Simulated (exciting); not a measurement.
# Core excitons at the O K edge of BaTiO3 (Barioperovskite)

Aim: the O K absorption edge of BaTiO3 (Barioperovskite) with the electron–hole interaction treated explicitly, and what each term of the kernel does.

Main program and level: exciting sodium; X-ray absorption, core-level Bethe-Salpeter equation, exchange and statically screened direct term, Tamm-Dancoff, all-electron LAPW+lo LDA.

Report form: the programs' logs are mostly left out.

## Step 1: Set-up

It takes space group Amm2 (No. 38, orthorhombic). The conventional cell has a = 3.986 Å, b = 5.674 Å, c = 5.690 Å, α = 90.00°, β = 90.00°, γ = 90.00°. Nearest to Ba lie 12 O at 2.77 to 2.92 Å. Ti has 6 O at 1.93 to 2.09 Å nearest. O has 2 Ti at 1.93 to 2.09 Å and 4 Ba at 2.81 to 2.84 Å nearest. O has 2 Ti at 2.00 Å and 4 Ba at 2.77 to 2.92 Å nearest. Farther neighbours and most contacts between anions are not listed.

As a file:

```xyz
5
Lattice="3.9855 0.0000 0.0000 0.0000 2.8369 2.8451 0.0000 -2.8369 2.8451" Properties=species:S:1:pos:R:3 pbc="T T T"
Ba    0.0000    0.0000    0.0000
Ti    1.9928    0.0000    2.9157
O     1.9928    1.3804    4.2594
O     1.9928   -1.3804    4.2594
O     0.0000    0.0000    2.7735
```

Differences between curves are given as r.m.s. difference over r.m.s. height.

## Step 2: The self-consistent potential

The species files are the program's own, with muffin-tin radii set in the input.

The input, input.xml:

```
<input>
  <title>BaTiO3</title>
  <structure speciespath="." autormt="false" epslat="1.0e-5">
    <crystal>
      <basevect>7.5315034683 0.0000000000 0.0000000000</basevect>
      <basevect>0.0000000000 5.3609640420 5.3765542825</basevect>
      <basevect>0.0000000000 -5.3609640420 5.3765542825</basevect>
    </crystal>
    <species speciesfile="Ba.xml" rmt="2.252">
      <atom coord="0.0000000000 0.0000000000 0.0000000000"/>
    </species>
    <species speciesfile="Ti.xml" rmt="2.047">
      <atom coord="0.5000000000 0.5124000000 0.5124000000"/>
    </species>
    <species speciesfile="O.xml" rmt="1.484">
      <atom coord="0.5000000000 0.9918400000 0.5052400000"/>
      <atom coord="0.5000000000 0.5052400000 0.9918400000"/>
      <atom coord="0.0000000000 0.4874000000 0.4874000000"/>
    </species>
  </structure>
  <groundstate do="fromscratch" xctype="LDA_PW" ngridk="4 4 4" rgkmax="7" gmaxvr="14" nempty="8" swidth="0.001" maxscl="100" epsengy="1e-5"/>
</input>
```

The run is started by

```console
OMP_NUM_THREADS=1 mpirun -n 2 exciting
```

Run time: 5.2 min. Hardware: 2 MPI ranks of Arm Neoverse V1, shared host.

The mesh shows a gap of 1.81 eV. Core levels (Dirac, from the valence top):

```
atom  level  energy (eV)
   O  1s1/2       -500.1
```

## Step 3: A richer basis for the empty states

Each species file gets more local orbitals, built from u and its energy derivative at 0.15 Ha and u at 0.9 Ha.

input.xml is that of step 2.

The input, SPECIES.xml, added lines:

```
<lo l="L">  <!-- L = 0, 1, 2, and 3 from Cs on -->
  <wf matchingOrder="0" trialEnergy="0.1500" searchE="false"/>
  <wf matchingOrder="1" trialEnergy="0.1500" searchE="false"/>
  <wf matchingOrder="0" trialEnergy="0.9000" searchE="false"/>
</lo>
```

The run is started by

```console
OMP_NUM_THREADS=1 mpirun -n 2 exciting
```

It took 4.8 min on 2 MPI ranks.

Against the first ground state the total energy moves by -8 meV an atom and the gap by 0.00 eV.

## Step 4: Screening, kernels and BSE for O atom 5

The absorber has 2 Ti at 2.00 Å (bent, 172°, site symmetry mm2).

Edit input.xml of step 3 so:

```diff
@@ -20,3 +20,20 @@
   </structure>
-  <groundstate do="fromscratch" xctype="LDA_PW" ngridk="4 4 4" rgkmax="7" gmaxvr="14" nempty="8" swidth="0.001" maxscl="100" epsengy="1e-5"/>
+  <groundstate do="skip" xctype="LDA_PW" ngridk="4 4 4" rgkmax="7" gmaxvr="14" nempty="8" swidth="0.001" maxscl="100" epsengy="1e-5"/>
+  <xs xstype="BSE" ngridk="4 3 3" ngridq="4 3 3" vkloff="0.097 0.273 0.493" rgkmax="7" nempty="45" gqmax="3" lmaxapwwf="5" lmaxemat="2" broad="0.01654" tevout="true">
+    <energywindow intv="18.001 19.618" points="439"/>
+    <screening screentype="full" nempty="65"/>
+    <BSE xas="true" xasspecies="3" xasatom="3" xasedge="K" bsetype="singlet" nstlxas="1 41"/>
+    <qpointset>
+      <qpoint>0 0 0</qpoint>
+    </qpointset>
+    <plan>
+      <doonly task="xsgeneigvec"/>
+      <doonly task="writepmatxs"/>
+      <doonly task="scrgeneigvec"/>
+      <doonly task="scrwritepmat"/>
+      <doonly task="screen"/>
+      <doonly task="scrcoulint"/>
+      <doonly task="exccoulint"/>
+    </plan>
+  </xs>
 </input>
```

The input, input.xml for the last start (plan only):

```
  <plan>
    <doonly task="bse"/>
  </plan>
```

The run is started by

```console
OMP_NUM_THREADS=1 mpirun -n 2 exciting
OMP_NUM_THREADS=2 exciting
```

Elapsed: 28 min, on 2 MPI ranks.

Wall time by task: xsgeneigvec 25 s, writepmatxs 10 s, scrgeneigvec 23 s, scrwritepmat 7 s, screen 8.3 min, scrcoulint 8.5 min, exccoulint 9.4 min, bse 27 s.

The O K spectrum of O atom 5 (energy from the Kohn–Sham onset, core level to the lowest empty state found on the meshes used, 501.83 eV; the ground-state mesh sets it, and the shifted mesh has its lowest transition 0.26 eV above it; Im ε scaled to the maximum of the singlet run; cut below the end of the band set):

```
E (eV)  isotropic  ε ∥ a  ε ∥ b  ε ∥ c
  -4.0       0.03   0.02   0.03   0.03
  -3.5       0.04   0.03   0.04   0.04
  -3.0       0.05   0.03   0.05   0.05
  -2.5       0.06   0.04   0.07   0.07
  -2.0       0.09   0.05   0.11   0.10
  -1.5       0.14   0.08   0.18   0.17
  -1.0       0.27   0.13   0.35   0.33
  -0.5       0.68   0.27   0.91   0.86
   0.0       1.25   0.33   1.78   1.63
   0.5       0.68   0.33   0.88   0.83
   1.0       0.47   0.37   0.49   0.54
   1.5       0.44   0.62   0.31   0.40
   2.0       0.63   1.42   0.22   0.26
   2.5       0.82   2.06   0.19   0.22
   3.0       0.58   1.26   0.23   0.26
   3.5       0.53   0.89   0.33   0.37
   4.0       0.59   0.71   0.52   0.54
   4.5       0.71   0.65   0.74   0.75
   5.0       0.82   0.63   0.91   0.92
   5.5       0.83   0.56   0.96   0.96
   6.0       0.82   0.46   1.02   0.99
   6.5       0.70   0.36   0.88   0.85
   7.0       0.51   0.31   0.63   0.60
   7.5       0.42   0.34   0.46   0.44
   8.0       0.38   0.36   0.39   0.38
   8.5       0.42   0.30   0.49   0.49
   9.0       0.39   0.21   0.48   0.48
   9.5       0.29   0.17   0.35   0.35
  10.0       0.33   0.23   0.38   0.38
  10.5       0.41   0.25   0.49   0.49
  11.0       0.38   0.30   0.42   0.41
  11.5       0.36   0.37   0.35   0.35
  12.0       0.42   0.65   0.30   0.31
  12.5       0.67   1.38   0.32   0.32
  13.0       0.58   1.20   0.28   0.28
  13.5       0.65   1.28   0.33   0.34
  14.0       0.55   0.75   0.45   0.45
  14.5       0.49   0.59   0.44   0.44
  15.0       0.44   0.51   0.39   0.42
  15.5       0.35   0.33   0.34   0.37
  16.0       0.28   0.23   0.30   0.32
  16.5       0.19   0.17   0.20   0.21
  17.0       0.18   0.15   0.19   0.19
  17.5       0.20   0.18   0.21   0.21
  18.0       0.24   0.19   0.26   0.26
  18.5       0.26   0.16   0.31   0.30
  19.0       0.26   0.11   0.34   0.34
  19.5       0.28   0.07   0.39   0.38
  20.0       0.28   0.06   0.39   0.38
  20.5       0.31   0.07   0.44   0.44
  21.0       0.25   0.08   0.33   0.33
  21.5       0.23   0.11   0.29   0.28
  22.0       0.21   0.16   0.24   0.24
  22.5       0.17   0.14   0.19   0.19
  23.0       0.17   0.11   0.20   0.20
  23.5       0.15   0.10   0.17   0.17
  24.0       0.12   0.11   0.13   0.12
  24.5       0.11   0.12   0.11   0.11
  25.0       0.10   0.11   0.10   0.10
  25.5       0.10   0.09   0.11   0.11
  26.0       0.11   0.07   0.13   0.12
```

Maxima (height): -0.1 eV (1.26), 2.4 eV (0.85), 5.2 eV (0.86), 8.7 eV (0.44), 10.6 eV (0.41), 12.6 eV (0.69) and 13.5 eV (0.65); 1 lower ones aren't listed.

The Hamiltonian has 2952 rows. The lowest groups of eigenvalues and the brightest ones, on the scale above (the program counts from the shifted mesh's onset, 0.26 eV higher). Core spinors bring spin-forbidden partners, so dark means forbidden by spin or by symmetry, and the shifted mesh splits states that symmetry would keep together:

```
energy (eV)  states within 10 meV  relative strength
     -0.445                     2              0.036
     -0.300                     2              0.076
     -0.123                     2             0.0033
     -0.103                     1               dark
     -0.092                     2               0.12
     -0.071                     2               0.82
     -0.037                     3               1.00
      2.132                     2               0.23
      2.378                     3               0.81
     10.513                     2               0.21
     12.545                     1               0.58
     13.386                     1               0.45
```

## Step 5: Screening, kernels and BSE for O atom 3

The absorber has 1 Ti at 1.93 Å and 1 Ti at 2.09 Å (linear, site symmetry m). The screening of the first site is kept.

Edit input.xml of step 4 so:

```diff
@@ -22,5 +22,5 @@
   <xs xstype="BSE" ngridk="4 3 3" ngridq="4 3 3" vkloff="0.097 0.273 0.493" rgkmax="7" nempty="45" gqmax="3" lmaxapwwf="5" lmaxemat="2" broad="0.01654" tevout="true">
-    <energywindow intv="18.001 19.618" points="439"/>
+    <energywindow intv="18.002 19.619" points="439"/>
     <screening screentype="full" nempty="65"/>
-    <BSE xas="true" xasspecies="3" xasatom="3" xasedge="K" bsetype="singlet" nstlxas="1 41"/>
+    <BSE xas="true" xasspecies="3" xasatom="1" xasedge="K" bsetype="singlet" nstlxas="1 41"/>
     <qpointset>
@@ -29,7 +29,3 @@
     <plan>
-      <doonly task="xsgeneigvec"/>
       <doonly task="writepmatxs"/>
-      <doonly task="scrgeneigvec"/>
-      <doonly task="scrwritepmat"/>
-      <doonly task="screen"/>
       <doonly task="scrcoulint"/>
```

The input, input.xml for the last start (plan only):

```
  <plan>
    <doonly task="bse"/>
  </plan>
```

It took 19 min on 2 MPI ranks.

The O K spectrum of O atom 3 (energy from the Kohn–Sham onset, core level to the lowest empty state found on the meshes used, 501.85 eV; the ground-state mesh sets it, and the shifted mesh has its lowest transition 0.26 eV above it; Im ε scaled to the maximum of the singlet run; cut below the end of the band set):

```
E (eV)  isotropic  ε ∥ a  ε ∥ b  ε ∥ c
  -5.0       0.02   0.02   0.02   0.02
  -4.5       0.03   0.03   0.02   0.02
  -4.0       0.03   0.04   0.03   0.03
  -3.5       0.04   0.05   0.03   0.04
  -3.0       0.05   0.06   0.04   0.05
  -2.5       0.07   0.09   0.06   0.06
  -2.0       0.10   0.14   0.08   0.09
  -1.5       0.18   0.25   0.13   0.15
  -1.0       0.39   0.60   0.27   0.31
  -0.5       0.85   1.24   0.61   0.70
   0.0       0.98   1.33   0.83   0.79
   0.5       0.65   0.80   0.59   0.55
   1.0       0.52   0.49   0.56   0.51
   1.5       0.55   0.26   0.73   0.65
   2.0       0.61   0.18   0.85   0.81
   2.5       0.70   0.16   0.95   0.98
   3.0       0.52   0.19   0.68   0.70
   3.5       0.53   0.31   0.63   0.64
   4.0       0.62   0.61   0.62   0.63
   4.5       0.73   0.78   0.70   0.71
   5.0       0.83   0.88   0.80   0.82
   5.5       0.85   1.02   0.76   0.78
   6.0       0.82   0.97   0.74   0.75
   6.5       0.70   0.76   0.66   0.66
   7.0       0.53   0.68   0.46   0.46
   7.5       0.46   0.63   0.37   0.37
   8.0       0.40   0.43   0.39   0.39
   8.5       0.40   0.40   0.39   0.40
   9.0       0.37   0.40   0.35   0.35
   9.5       0.27   0.29   0.26   0.27
  10.0       0.32   0.35   0.31   0.31
  10.5       0.44   0.52   0.40   0.40
  11.0       0.40   0.49   0.35   0.35
  11.5       0.40   0.36   0.41   0.41
  12.0       0.41   0.29   0.47   0.46
  12.5       0.56   0.34   0.67   0.67
  13.0       0.57   0.29   0.70   0.72
  13.5       0.66   0.34   0.79   0.84
  14.0       0.55   0.40   0.61   0.64
  14.5       0.48   0.36   0.55   0.55
  15.0       0.41   0.37   0.44   0.42
  15.5       0.34   0.36   0.35   0.32
  16.0       0.28   0.34   0.26   0.24
  16.5       0.21   0.24   0.20   0.19
  17.0       0.17   0.19   0.17   0.16
  17.5       0.20   0.22   0.18   0.18
  18.0       0.24   0.27   0.22   0.22
  18.5       0.26   0.27   0.26   0.25
  19.0       0.27   0.31   0.25   0.24
  19.5       0.27   0.34   0.24   0.23
  20.0       0.24   0.35   0.19   0.19
  20.5       0.33   0.53   0.24   0.24
  21.0       0.25   0.36   0.20   0.20
  21.5       0.23   0.27   0.22   0.21
  22.0       0.24   0.28   0.22   0.21
  22.5       0.18   0.22   0.17   0.16
  23.0       0.15   0.15   0.15   0.15
  23.5       0.15   0.14   0.15   0.15
  24.0       0.13   0.13   0.13   0.13
  24.5       0.11   0.11   0.11   0.10
  25.0       0.10   0.10   0.10   0.10
  25.5       0.11   0.11   0.11   0.11
  26.0       0.11   0.12   0.11   0.10
```

Maxima (height): -0.1 eV (1.00), 2.3 eV (0.73), 5.2 eV (0.86), 8.7 eV (0.41), 10.6 eV (0.45), 12.6 eV (0.57) and 13.4 eV (0.68); 3 lower ones aren't listed.

The Hamiltonian has 2952 rows. The lowest groups of eigenvalues and the brightest ones, on the scale above (the program counts from the shifted mesh's onset, 0.26 eV higher). Core spinors bring spin-forbidden partners, so dark means forbidden by spin or by symmetry, and the shifted mesh splits states that symmetry would keep together:

```
energy (eV)  states within 10 meV  relative strength
     -0.583                     1               dark
     -0.569                     1               0.78
     -0.488                     1               dark
     -0.474                     1               0.74
     -0.186                     2              0.027
     -0.120                     2              0.021
     -0.029                     2               0.42
      0.003                     1               1.00
      2.380                     1               0.94
     12.501                     1               0.59
     13.324                     1               0.96
```

## Step 6: Independent particles

Edit input.xml of step 5 so:

```diff
@@ -24,3 +24,3 @@
     <screening screentype="full" nempty="65"/>
-    <BSE xas="true" xasspecies="3" xasatom="1" xasedge="K" bsetype="singlet" nstlxas="1 41"/>
+    <BSE xas="true" xasspecies="3" xasatom="1" xasedge="K" bsetype="IP" nstlxas="1 41"/>
     <qpointset>
@@ -29,5 +29,3 @@
     <plan>
-      <doonly task="writepmatxs"/>
-      <doonly task="scrcoulint"/>
-      <doonly task="exccoulint"/>
+      <doonly task="bse"/>
     </plan>
```

The run is started by

```console
OMP_NUM_THREADS=2 exciting
```

Run time: 3 s. Hardware: 2 threads.

Maxima (height): 1.7 eV (0.72), 5.8 eV (0.76), 7.3 eV (0.74), 9.6 eV (0.49) and 15.4 eV (0.77); 6 lower ones aren't listed. The spectrum differs from the singlet run by 51 % r.m.s. Moving the earlier curve by +1.8 eV leaves 24 %. The highest maximum lies at 15.4 eV (0.77), against -0.1 eV (1.00).

## Step 7: Exchange alone

Edit input.xml of step 6 so:

```diff
@@ -24,3 +24,3 @@
     <screening screentype="full" nempty="65"/>
-    <BSE xas="true" xasspecies="3" xasatom="1" xasedge="K" bsetype="IP" nstlxas="1 41"/>
+    <BSE xas="true" xasspecies="3" xasatom="1" xasedge="K" bsetype="RPA" nstlxas="1 41"/>
     <qpointset>
```

The run is started by

```console
OMP_NUM_THREADS=2 exciting
```

Elapsed: 27 s, on 2 threads.

Maxima (height): 1.7 eV (0.70), 6.0 eV (0.75), 7.3 eV (0.74), 9.6 eV (0.49) and 15.5 eV (0.79); 6 lower ones aren't listed. Against the independent-particle run the r.m.s. difference is 3 %.

## Step 8: Local-field cutoff

Changed against the first singlet run of O atom 3: cutoff of the kernels (bohr⁻¹) from 3 to 1.5.

Edit input.xml of step 7 so:

```diff
@@ -21,6 +21,6 @@
   <groundstate do="skip" xctype="LDA_PW" ngridk="4 4 4" rgkmax="7" gmaxvr="14" nempty="8" swidth="0.001" maxscl="100" epsengy="1e-5"/>
-  <xs xstype="BSE" ngridk="4 3 3" ngridq="4 3 3" vkloff="0.097 0.273 0.493" rgkmax="7" nempty="45" gqmax="3" lmaxapwwf="5" lmaxemat="2" broad="0.01654" tevout="true">
+  <xs xstype="BSE" ngridk="4 3 3" ngridq="4 3 3" vkloff="0.097 0.273 0.493" rgkmax="7" nempty="45" gqmax="1.5" lmaxapwwf="5" lmaxemat="2" broad="0.01654" tevout="true">
     <energywindow intv="18.002 19.619" points="439"/>
     <screening screentype="full" nempty="65"/>
-    <BSE xas="true" xasspecies="3" xasatom="1" xasedge="K" bsetype="RPA" nstlxas="1 41"/>
+    <BSE xas="true" xasspecies="3" xasatom="1" xasedge="K" bsetype="singlet" nstlxas="1 41"/>
     <qpointset>
@@ -29,3 +29,6 @@
     <plan>
-      <doonly task="bse"/>
+      <doonly task="xsgeneigvec"/>
+      <doonly task="screen"/>
+      <doonly task="scrcoulint"/>
+      <doonly task="exccoulint"/>
     </plan>
```

The input, input.xml for the last start (plan only):

```
  <plan>
    <doonly task="bse"/>
  </plan>
```

The run is started by

```console
OMP_NUM_THREADS=1 mpirun -n 2 exciting
OMP_NUM_THREADS=2 exciting
```

Run time: 9.8 min. Hardware: 2 MPI ranks.

(Part 1 of 2 ends here.)

[Logs are printed without paths, hosts, clocks, repeated set-up lines and the standing remarks that a program may print on its own settings, such as how far it seeks lower states.]

[Hosts, paths, dates, database ids (printed as entryN), source tags and the programs' standing remarks are cut or masked in the printed files.]
